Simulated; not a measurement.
## KBr (Pm-3m): phonons and vibrational spectra

Task: relax KBr (Pm-3m), then find its harmonic phonons.

Main program and level: unnamed code; DFT LDA, scalar-relativistic, plane waves, PAW; PAW set soft_1.

**1. Starting point**

Symmetry: Pm-3m, No. 221, cubic system. The conventional cell has a = 4.043 Å, b = 4.043 Å, c = 4.043 Å, α = 90.00°, β = 90.00°, γ = 90.00°. Nearest to K lie 8 Br at 3.50 Å. Br has 8 K at 3.50 Å nearest. Farther neighbours and most contacts between anions are not listed.

Coordinates:

```cif
data_structure
_symmetry_space_group_name_H-M 'P 1'
_symmetry_Int_Tables_number 1
_cell_length_a 4.0435
_cell_length_b 4.0435
_cell_length_c 4.0435
_cell_angle_alpha 90.000
_cell_angle_beta 90.000
_cell_angle_gamma 90.000
_cell_volume 66.11
loop_
_atom_site_label
_atom_site_type_symbol
_atom_site_fract_x
_atom_site_fract_y
_atom_site_fract_z
_atom_site_occupancy
K1 K 0.00000 0.00000 0.00000 1
Br2 Br 0.50000 0.50000 0.50000 1
```

**2. Relaxation**

Harmonic phonons are second derivatives at a point where the forces vanish, and they are wanted at zero stress, so atoms and cell are relaxed first.

Contents of input.yaml:

```yaml
crystal:
  lattice:
    - [4.043499, 0.0, 0.0]
    - [0.0, 4.043499, 0.0]
    - [0.0, 0.0, 4.043499]
  atoms:
    - { symbol: K, position: [0.0, 0.0, 0.0] }
    - { symbol: Br, position: [0.5, 0.5, 0.5] }
kpoints:
  mp_grid: { grid: [6, 6, 6] }
hamiltonian:
  xc: lda
  pseudopotentials: { kind: paw, paw: { folder: soft_1 }, xc_functional: pbe }
scf:
  occupations: { method: gaussian, width: 0.02 }
output:
  forces: true
  stress: true
  eigenvalues: true
  write_density: true
  write_potential: true
  elf: true
  volumetric_format: npy
relax:
  adjacent_minimum: "off"
  f_tol: 0.005
  max_steps: 80
  cell: { stress_tol: 0.05 }
```

Command:

```bash
> dft run input.yaml --threads 4 --pin off --max-ram 10240MiB --backend cpu --events-out ev --progress --plain --runs-dir out
```

Numbers of over 12 decimals in the logs are rounded to 6 here.

The log of the run:

```text
Engine: dft, aarch64-unknown-linux-gnu
Pseudopotentials: kind: paw
Pseudopotential: K, paw, valence charge 9, recommended cutoff 420 eV (normal), soft_1/K.paw
Pseudopotential: Br, paw, valence charge 7, recommended cutoff 420 eV (normal), soft_1/Br.paw
Functional definition: SPW92
  exchange = slater_x
  correlation = pw_c
Crystal: 2 atoms, lattice volume = 66.111 Å³
Basis set: ecut = 420 eV, 1309 PW (Γ)
Bands: 12, of which v1, the nominal top of the filled ones, is band 8 counted from 1 (7 counted from 0)
Symmetry: 48 space group operations
Space group: Pm-3m (ITA 221), of the structure as read, at distance tolerance 4.0e-5 Å
k-points: 20 of 216
Non-local potential: K, projectors of the file, l = 0: 3, l = 1: 2, l = 2: 2
Non-local potential: Br, projectors of the file, l = 0: 2, l = 1: 2, l = 2: 2
PAW form: soft (Blöchl's): semilocal exchange-correlation on the pseudo side does not see the compensation charge
PAW frozen core: K, regenerated for the run's functional, and the local potential with it (the file was generated under x = pbe(κ = 0.804, μ = 0.219515), c = pbe(β = 0.066725))
PAW frozen core: Br, regenerated for the run's functional, and the local potential with it (the file was generated under x = pbe(κ = 0.804, μ = 0.219515), c = pbe(β = 0.066725))
PAW one-centre angular grid: K, 110 points (default); XC on 64 Gauss nodes
PAW one-centre angular grid: Br, 110 points (default); XC on 64 Gauss nodes
Initial density: superposition of atomic densities (chi_scale 0.1, normalization cell, long waves kept (reshape's long-wave potential 0.00 eV rms))
Initial wavefunctions: pseudopotential atomic-orbital guess
Functional: x = slater, c = lda
SCF iter   1: F=—  HF=-4194.179076 eV  |F-HF|=—  |Δ(HF+E_count)|=         —  Δρ=3.66e-2  dr2=1.57e0  ethr=3.10e-3  ⟨swp⟩=6.1  Hψ=1559  notcnv=0
preconditioner: auto → none  [insulator: Δε(μ)=2.347 eV  Ē_g=14.290 eV  σ=0.020 eV  W_gap=1.00  n_scr=6 (ndim 8)  ℏωp=17.1 eV  f_vac=0.000  D(μ)=0.00/eV (n_scr^D=0)  ε∞_Penn≈2.4]
SCF iter   2: F=—  HF=-4193.512896 eV  |F-HF|=—  |Δ(HF+E_count)|=   6.66e-1  Δρ=8.99e-3  dr2=6.75e-2  ethr=3.10e-3  ⟨swp⟩=3.1  Hψ=720  notcnv=0
SCF iter   3: F=—  HF=-4193.493786 eV  |F-HF|=—  |Δ(HF+E_count)|=   1.91e-2  Δρ=3.44e-3  dr2=6.57e-3  ethr=4.22e-4  ⟨swp⟩=2.0  Hψ=388  notcnv=0
SCF iter   4: F=—  HF=-4193.493459 eV  |F-HF|=—  |Δ(HF+E_count)|=   3.27e-4  Δρ=9.12e-4  dr2=4.02e-4  ethr=4.11e-5  ⟨swp⟩=3.4  Hψ=444  notcnv=0
SCF iter   5: F=—  HF=-4193.493561 eV  |F-HF|=—  |Δ(HF+E_count)|=   1.02e-4  Δρ=6.12e-5  dr2=3.40e-6  ethr=2.51e-6  ⟨swp⟩=2.5  Hψ=389  notcnv=0
SCF iter   6: F=—  HF=-4193.493562 eV  |F-HF|=—  |Δ(HF+E_count)|=   5.74e-7  Δρ=1.36e-5  dr2=1.69e-7  ethr=2.13e-8  ⟨swp⟩=2.6  Hψ=397  notcnv=0
SCF iter   7: F=-4193.493561 eV  HF=-4193.493561 eV  |F-HF|=7.46e-10  |Δ(HF+E_count)|=   6.28e-8  Δρ=1.29e-6  dr2=1.14e-9  ethr=6.25e-10  ⟨swp⟩=8.6  Hψ=1698  notcnv=0
SCF 1 converged in 7 iterations: F = -4193.493561 eV  dr2 = 1.14e-9
  greatest PAW one-centre occupation: 0.985 electrons in one spin orbital (limit 2), on the K atom at site 0 (counted from 0), in its partial waves of l = 0
relax step   1: F+E_penalty+E_count = -4193.49356147 eV  Δ(F+E_penalty+E_count) = +0.000e0 eV  max|allowed force component| = 8.135e-30 eV/Å  Δτ_max = 0.0000 Å  P = -2.639 GPa  Ω = 66.111 Å³  (7 SCF iters, dr2 threshold 1.00e-7 eV, accepted)
Crystal: 2 atoms, lattice volume = 61.841 Å³
Basis set: ecut = 420 eV, 1213 PW (Γ)
Initial density: handed on by an earlier stage of this run
Initial wavefunctions: those handed on with the density
iter 1 solved again at ethr=1.82e-5 eV; its pass at ethr=3.10e-3 eV (dr2=2.91e-3 eV) is discarded
SCF iter   1: F=—  HF=-4193.555918 eV  |F-HF|=—  |Δ(HF+E_count)|=         —  Δρ=1.34e-3  dr2=3.14e-3  ethr=1.82e-5  ⟨swp⟩=1.3  Hψ=1800  notcnv=0
preconditioner: auto → none  [insulator: Δε(μ)=3.619 eV  Ē_g=14.535 eV  σ=0.020 eV  W_gap=1.00  n_scr=6 (ndim 8)  ℏωp=17.7 eV  f_vac=0.001  D(μ)=0.00/eV (n_scr^D=0)  ε∞_Penn≈2.5]
SCF iter   2: F=—  HF=-4193.554512 eV  |F-HF|=—  |Δ(HF+E_count)|=   1.41e-3  Δρ=6.55e-4  dr2=2.21e-4  ethr=1.82e-5  ⟨swp⟩=2.5  Hψ=453  notcnv=0
SCF iter   3: F=—  HF=-4193.554439 eV  |F-HF|=—  |Δ(HF+E_count)|=   7.36e-5  Δρ=2.43e-4  dr2=3.32e-5  ethr=1.38e-6  ⟨swp⟩=2.1  Hψ=298  notcnv=0
SCF iter   4: F=—  HF=-4193.554426 eV  |F-HF|=—  |Δ(HF+E_count)|=   1.28e-5  Δρ=2.59e-5  dr2=3.23e-7  ethr=2.08e-7  ⟨swp⟩=2.1  Hψ=376  notcnv=0
SCF iter   5: F=-4193.554426 eV  HF=-4193.554426 eV  |F-HF|=7.48e-9  |Δ(HF+E_count)|=   1.03e-8  Δρ=6.93e-6  dr2=1.45e-8  ethr=1.25e-9  ⟨swp⟩=9.2  Hψ=1732  notcnv=0
SCF 2 converged in 5 iterations: F = -4193.554426 eV  dr2 = 1.45e-8
relax step   2: F+E_penalty+E_count = -4193.55442587 eV  Δ(F+E_penalty+E_count) = -6.086e-2 eV  max|allowed force component| = 1.003e-30 eV/Å  Δτ_max = 0.0000 Å  P = -1.844 GPa  Ω = 61.841 Å³  energy of the carried Pulay correction = +2.958e-4 eV  (5 SCF iters, dr2 threshold 2.00e-7 eV, accepted)
Crystal: 2 atoms, lattice volume = 53.809 Å³
Basis set: ecut = 420 eV, 1021 PW (Γ)
iter 1 solved again at ethr=5.47e-5 eV; its pass at ethr=3.10e-3 eV (dr2=8.76e-3 eV) is discarded
SCF iter   1: F=—  HF=-4193.587682 eV  |F-HF|=—  |Δ(HF+E_count)|=         —  Δρ=2.58e-3  dr2=8.86e-3  ethr=5.47e-5  ⟨swp⟩=1.6  Hψ=1867  notcnv=0
preconditioner: auto → none  [insulator: Δε(μ)=4.114 eV  Ē_g=14.860 eV  σ=0.020 eV  W_gap=1.00  n_scr=6 (ndim 8)  ℏωp=18.9 eV  f_vac=0.001  D(μ)=0.00/eV (n_scr^D=0)  ε∞_Penn≈2.6]
SCF iter   2: F=—  HF=-4193.583616 eV  |F-HF|=—  |Δ(HF+E_count)|=   4.07e-3  Δρ=1.23e-3  dr2=6.24e-4  ethr=5.47e-5  ⟨swp⟩=2.4  Hψ=446  notcnv=0
SCF iter   3: F=—  HF=-4193.583408 eV  |F-HF|=—  |Δ(HF+E_count)|=   2.07e-4  Δρ=4.78e-4  dr2=9.71e-5  ethr=3.90e-6  ⟨swp⟩=2.1  Hψ=375  notcnv=0
SCF iter   4: F=—  HF=-4193.583376 eV  |F-HF|=—  |Δ(HF+E_count)|=   3.20e-5  Δρ=5.17e-5  dr2=1.23e-6  ethr=6.07e-7  ⟨swp⟩=2.0  Hψ=398  notcnv=0
SCF iter   5: F=-4193.583376 eV  HF=-4193.583376 eV  |F-HF|=1.89e-8  |Δ(HF+E_count)|=   1.21e-7  Δρ=1.30e-5  dr2=3.81e-8  ethr=1.25e-9  ⟨swp⟩=11.0  Hψ=1864  notcnv=0
SCF 3 converged in 5 iterations: F = -4193.583376 eV  dr2 = 3.81e-8
relax step   3: F+E_penalty+E_count = -4193.58337627 eV  Δ(F+E_penalty+E_count) = -2.895e-2 eV  max|allowed force component| = 1.019e-30 eV/Å  Δτ_max = 0.0000 Å  P = +1.132 GPa  Ω = 53.809 Å³  energy of the carried Pulay correction = +9.097e-4 eV  (5 SCF iters, dr2 threshold 2.00e-7 eV, accepted)
[...]
relax step   4: F+E_penalty+E_count = -4193.59104041 eV  Δ(F+E_penalty+E_count) = -7.664e-3 eV  max|allowed force component| = 1.027e-30 eV/Å  Δτ_max = 0.0000 Å  P = -0.028 GPa  Ω = 56.195 Å³  energy of the carried Pulay correction = +7.189e-4 eV  (4 SCF iters, dr2 threshold 2.00e-7 eV, accepted)
Initial wavefunctions: pseudopotential atomic-orbital guess (no wavefunctions were taken with the density)
iter 1 solved again at ethr=5.20e-7 eV; its pass at ethr=3.10e-3 eV (dr2=8.32e-5 eV) is discarded
SCF iter   1: F=—  HF=-4193.590417 eV  |F-HF|=—  |Δ(HF+E_count)|=         —  Δρ=1.24e-4  dr2=1.14e-6  ethr=5.20e-7  ⟨swp⟩=3.1  Hψ=2185  notcnv=0
preconditioner: auto → none  [insulator: Δε(μ)=4.023 eV  Ē_g=14.761 eV  σ=0.020 eV  W_gap=1.00  n_scr=6 (ndim 8)  ℏωp=18.5 eV  f_vac=0.000  D(μ)=0.00/eV (n_scr^D=0)  ε∞_Penn≈2.6]
SCF iter   2: F=—  HF=-4193.590416 eV  |F-HF|=—  |Δ(HF+E_count)|=   4.75e-7  Δρ=6.03e-5  dr2=2.45e-7  ethr=7.11e-9  ⟨swp⟩=2.2  Hψ=337  notcnv=0
SCF iter   3: F=—  HF=-4193.590417 eV  |F-HF|=—  |Δ(HF+E_count)|=   1.75e-7  Δρ=6.25e-6  dr2=1.14e-8  ethr=1.53e-9  ⟨swp⟩=1.1  Hψ=254  notcnv=0
SCF iter   4: F=—  HF=-4193.590417 eV  |F-HF|=—  |Δ(HF+E_count)|=   2.27e-9  Δρ=6.15e-7  dr2=1.01e-10  ethr=7.14e-11  ⟨swp⟩=2.0  Hψ=328  notcnv=0
SCF iter   5: F=-4193.590417 eV  HF=-4193.590417 eV  |F-HF|=5.46e-12  |Δ(HF+E_count)|=  3.27e-11  Δρ=2.72e-7  dr2=8.51e-12  ethr=1.00e-12  ⟨swp⟩=5.9  Hψ=1019  notcnv=0
SCF 5 converged in 5 iterations: F = -4193.590417 eV  dr2 = 8.51e-12
relax step   5: F+E_penalty+E_count = -4193.59041662 eV  Δ(F+E_penalty+E_count) = +6.238e-4 eV  max|allowed force component| = 3.040e-31 eV/Å  Δτ_max = 0.0000 Å  P = -0.032 GPa  Ω = 56.195 Å³  stress off target by 3.17e-2 GPa  SCF on the basis re-selected at this cell (its energy is not comparable with the rows above)  (5 SCF iters)
basis re-selected at this cell: Δ(F+E_penalty+E_count) = +6.238e-4 eV, ΔP = -0.004 GPa vs the last step (what re-selecting the basis moved, of the pressure what is left beyond the Pulay correction that the steps carried, after the strain that the cell walked since its last selection, with what the two solves' SCF thresholds leave and, on support functions, any second-order correction that the steps lacked; it is no measure of the basis error at this ecutwfc). The dense FFT grid was sized anew with the basis: this SCF ran on 27×27×27 points, the steps before it on 30×30×30, so part of this shift can come from that change (see relax.cell in the input reference). [rest of the remark cut]
SCF converged after 5 iterations
Free energy (F): -4193.590417 eV
Harris-Foulkes:  -4193.590417 eV  (|F-HF|=5.46e-12)
Internal energy: -4193.590417 eV  (E = F + TS)
E sigma→0 (E₀):  -4193.590417 eV
Fermi energy:    5.458360 eV
--- Per-component energies (eV) ---
  E_band       = -105.264683
  E_kinetic    = 388.159549
  E_local      = -688.157735  (includes V_loc(G=0)·N_el)
  E_nonlocal   = 68.766528
  E_hartree    = 219.263931
  E_xc         = -329.405991
  E_vxc        = -275.384683  (∫ρ·V_xc dr)
  E_paw        = -2969.421133  (= ΣΔE_a)
  E_vpaw       = -37.176214  (= ΣTr[D̂ρ^β])
  E_aug_tail   = -0.000005  (compensation charges beyond the density's cutoff)
  E_ewald      = -883.259572
  E_core_change = 0.464011  (= ΣΔE_core)
  E_smearing   = -0.000000  (= −TS)
  E_closure    = 0.000000  (closes the sum)
  Σ components = -4193.590417   (vs F -4193.590417, Δ=0.00e0)
--- Forces (eV/Å), atoms counted from 1 ---
  atom   1  K      0.00000000     0.00000000     0.00000000
  atom   2  Br     0.00000000    -0.00000000     0.00000000
  max |Σ_I F_I| component: 7.07e-31 eV/Å
--- Stress (GPa, compression-positive) ---
       -0.031712      -0.000000       0.000000
       -0.000000      -0.031712       0.000000
        0.000000       0.000000      -0.031712
  P = ⅓ Tr σ = -0.0317 GPa (-0.317 kbar)
--- Band table (eV; the first three rows and the last of 20) ---
  k-point 0: bands = [... 4 lower, -8.3113, 3.1245, 3.1245, 3.1245, 7.4699, 8.7730, 8.7730, 13.2357]
  k-point 1: bands = [... 4 lower, -8.2670, 2.3810, 3.1201, 3.1201, 8.1823, 9.0126, 9.5515, 13.1552]
  k-point 2: bands = [... 4 lower, -8.1654, 1.3157, 3.1096, 3.1096, 9.4248, 9.6833, 11.0934, 13.1721]
  k-point 19: bands = [... 4 lower, -8.5019, 1.5083, 1.5083, 1.5083, 10.9177, 10.9177, 10.9177, 13.3030]
--- Relaxed structure (4 steps of the walk, 4 accepted, 1 SCFs on fresh bases) ---
  F+E_penalty+E_count = -4193.59041662 eV   max|allowed force component| = 3.040e-31 eV/Å   (the final SCF, on the basis selected at the relaxed cell)
  cell:  # Å, volume = 56.1948 Å³
    - [3.830294, 0, 0]
    - [0, 3.830294, 0]
    - [0, 0, 3.830294]
  atoms:
    - { symbol: K, position: [0, 0, 0] }
    - { symbol: Br, position: [0.5, 0.5, 0.5] }
```

Elapsed: 1.9 s, on 4 threads of Arm Neoverse V2, shared host; peak memory 0.31 GiB; 6 s of CPU time.

Relaxation path:

```
step  energy less that of the first step (eV)  largest force component (eV/Å)  pressure (GPa)  volume (Å³)
   1                                   0.0000                          0.0000           -2.64        66.11
   2                                  -0.0609                          0.0000           -1.84        61.84
   3                                  -0.0898                          0.0000            1.13        53.81
   4                                  -0.0975                          0.0000           -0.03        56.19
  5*                                  -0.0969                          0.0000           -0.03        56.19
```

Relaxation steps marked * repeat the geometry before them on a plane-wave basis chosen anew for their cell, so energy and pressure can jump there.

The run keeps the 48 symmetry operations that it works with, so distortions that break them were not tested.

```
conventional cell, symmetrised  before  after   change
                         a (Å)   4.043  3.830   -5.3 %
                         b (Å)   4.043  3.830   -5.3 %
                         c (Å)   4.043  3.830   -5.3 %
              volume (Å³/atom)   33.06  28.10  -15.0 %
```

The relaxed structure:

```
K Br
1.0
     3.83029    0.00000    0.00000
     0.00000    3.83029    0.00000
     0.00000    0.00000    3.83029
K Br
1 1
Direct
  0.00000 0.00000 0.00000
  0.50000 0.50000 0.50000
```

This step gave:

- pressure: -0.03171 GPa
- gap on the k-mesh: 4.023 eV
- volume per atom: 28.10 Å³
- direct gap on mesh: 4.345 eV

Valence density in the ac plane at fractional y = 0.500, with atoms of Br within 0.2 Å of it. It is the smooth field of the valence electrons, not physical close to the nuclei.

Ten even steps from '0' (-0.2 e/Å³) to '9' (1.1 e/Å³), each cell a mean:
```
11111111111111
11111222221111
11122344432211
11224677753211
11236999985321
11248974897421
12358930497421
11248953797421
11246999996321
11234688864211
11123445432211
11112223222111
11111112111111
11111111111111
```
Columns run along a (3.8 Å), rows up along c (3.8 Å). Atoms in or near the plane, at fractional coordinates: Br at (0.50, 0.50).

ELF in the ac plane at fractional y = 0.500, with atoms of Br within 0.2 Å of it. It is the smooth field of the valence electrons, not physical close to the nuclei.

Ten even steps from '_' (0.01) to '@' (0.87), each cell a mean:
```
________......::......______
______::==++****++++--::____
____::++##%%@@@@@@%%##++::__
__..++%%@@@@@@@@@@@@@@##--..
__::**@@@@@@%%%%@@@@@@%%++..
__::##@@@@%%--..==@@@@@@++..
__::##@@@@**____..%%@@@@**::
__::##@@@@##::__--%%@@@@**..
__::**@@@@@@##**%%@@@@%%++..
__..++%%@@@@@@@@@@@@@@##==..
____--**%%@@@@@@@@@@%%++::__
____..--++**######**++::____
________..::::::::::..______
____________________________
```
Columns run along a (3.8 Å), rows up along c (3.8 Å). Atoms in or near the plane, at fractional coordinates: Br at (0.50, 0.50).

Electrostatic potential energy in the ac plane at fractional y = 0.500, with atoms of Br within 0.2 Å of it. With pseudopotentials it is smooth inside the atoms' cores, unlike the true potential.

Ten even steps from '0' (-60 eV) to '9' (9 eV), each cell a mean:
```
99999999999999
99999999999999
99999999999999
99999876789999
99998532368999
99986200037999
99985100026999
99986200037999
99997421258999
99999765689999
99999988899999
99999999999999
99999999999999
99999999999999
```
Columns run along a (3.8 Å; values clipped at the 3rd and 97th percentile), rows up along c (3.8 Å). Atoms in or near the plane, at fractional coordinates: Br at (0.50, 0.50).

In this step the volume went from 33.06 to 28.10 Å³/atom.

**3. Bringing the structure to rest**

The relaxation is repeated from its end on the same settings, as a check that it has come to rest.

input.yaml, the sections that differ from step 2:

```yaml
crystal:
  lattice:
    - [3.8302935682, 0.0, 0.0]
    - [0.0, 3.8302935682, 0.0]
    - [0.0, 0.0, 3.8302935682]
  atoms:
    - { symbol: K, position: [0.0, 0.0, 0.0] }
    - { symbol: Br, position: [0.5, 0.5, 0.5] }
output:
  forces: true
  stress: true
  eigenvalues: true
# kpoints, hamiltonian, scf, relax: as in step 2
```

The log of the run:

```text
[...]
Crystal: 2 atoms, lattice volume = 56.195 Å³
Basis set: ecut = 420 eV, 1045 PW (Γ)
Bands: 12, of which v1, the nominal top of the filled ones, is band 8 counted from 1 (7 counted from 0)
Symmetry: 48 space group operations
[...]
k-points: 20 of 216
[...]
k-point 19: bands = [... 4 lower, -8.5020, 1.5083, 1.5083, 1.5083, 10.9177, 10.9177, 10.9177, 13.3030]
--- Relaxed structure (1 steps of the walk, 1 accepted, 1 SCFs on fresh bases) ---
[...]
cell:  # Å, volume = 56.1948 Å³
    - [3.8302935682, 0.0, 0.0]
    - [0.0, 3.8302935682, 0.0]
    - [0.0, 0.0, 3.8302935682]
  atoms:
    - { symbol: K, position: [0.0, 0.0, 0.0] }
    - { symbol: Br, position: [0.500000, 0.500000, 0.500000] }
[key lines of the parts left out:]
SCF converged after 3 iterations
Free energy (F): -4193.590417 eV
Fermi energy:    5.458358 eV
P = ⅓ Tr σ = -0.0317 GPa (-0.317 kbar)
```

Wall time 0.73 s (4 threads); peak memory 0.29 GiB.

Little changed from the start: no atom moved by 0.005 Å and no cell edge by 0.1 %.

In this step the volume went from 28.10 to 28.10 Å³/atom.

**4. Relaxing to small forces for the phonons**

Phonons need a cell at rest on their own settings, so the relaxation is repeated with tight tolerances on forces and stress, using the mesh and the filling of the phonon run that follows.

input.yaml, the sections that differ from step 3:

```yaml
kpoints:
  mp_grid: { grid: [8, 8, 8] }
scf:
  occupations: { method: fixed }
relax:
  adjacent_minimum: "off"
  f_tol: 0.001
  max_steps: 60
  cell: { stress_tol: 0.01 }
# crystal, hamiltonian, output: as in step 3
```

The log of the run:

```text
[...]
Crystal: 2 atoms, lattice volume = 56.195 Å³
Basis set: ecut = 420 eV, 1045 PW (Γ)
Bands: 12, of which v1, the nominal top of the filled ones, is band 8 counted from 1 (7 counted from 0)
Symmetry: 48 space group operations
[...]
k-points: 35 of 512
[...]
k-point 34: bands = [... 4 lower, -8.4871, 1.5174, 1.5174, 1.5174, 10.9355, 10.9355, 10.9355, 13.3237]
--- Relaxed structure (3 steps of the walk, 3 accepted, 1 SCFs on fresh bases) ---
[...]
cell:  # Å, volume = 56.1120 Å³
    - [3.828412, 0, 0]
    - [0, 3.828412, 0]
    - [0.0, 0, 3.828412]
  atoms:
    - { symbol: K, position: [0, 0, 0] }
    - { symbol: Br, position: [0.5, 0.5, 0.5] }
[key lines of the parts left out:]
SCF converged after 7 iterations
Free energy (F): -4193.590740 eV
Fermi energy:    3.460580 eV
P = ⅓ Tr σ = -0.0000 GPa (-0.000 kbar)
```

Wall time 1.8 s (4 threads); peak memory 0.3 GiB.

Little changed from the start: no atom moved by 0.005 Å and no cell edge by 0.1 %.

Numbers from this step:

```yaml
pressure: -3.72e-5 GPa
gap_on_the_k_mesh: 4.029 eV
volume_per_atom: 28.06 Å³
direct_gap_on_mesh: 4.352 eV
```

The forces vanish by symmetry and the pressure is 0.000 GPa, within the tolerances set. The cell now holds 28.06 Å³/atom.

(Continued in part 2 of 4.)

[Logs are printed without paths, hosts, clocks, repeated set-up lines and the standing remarks that a program may print on its own settings, such as how far it seeks lower states.]

[Hosts, paths, dates, database ids (printed as entryN), source tags and the programs' standing remarks are cut or masked in the printed files.]
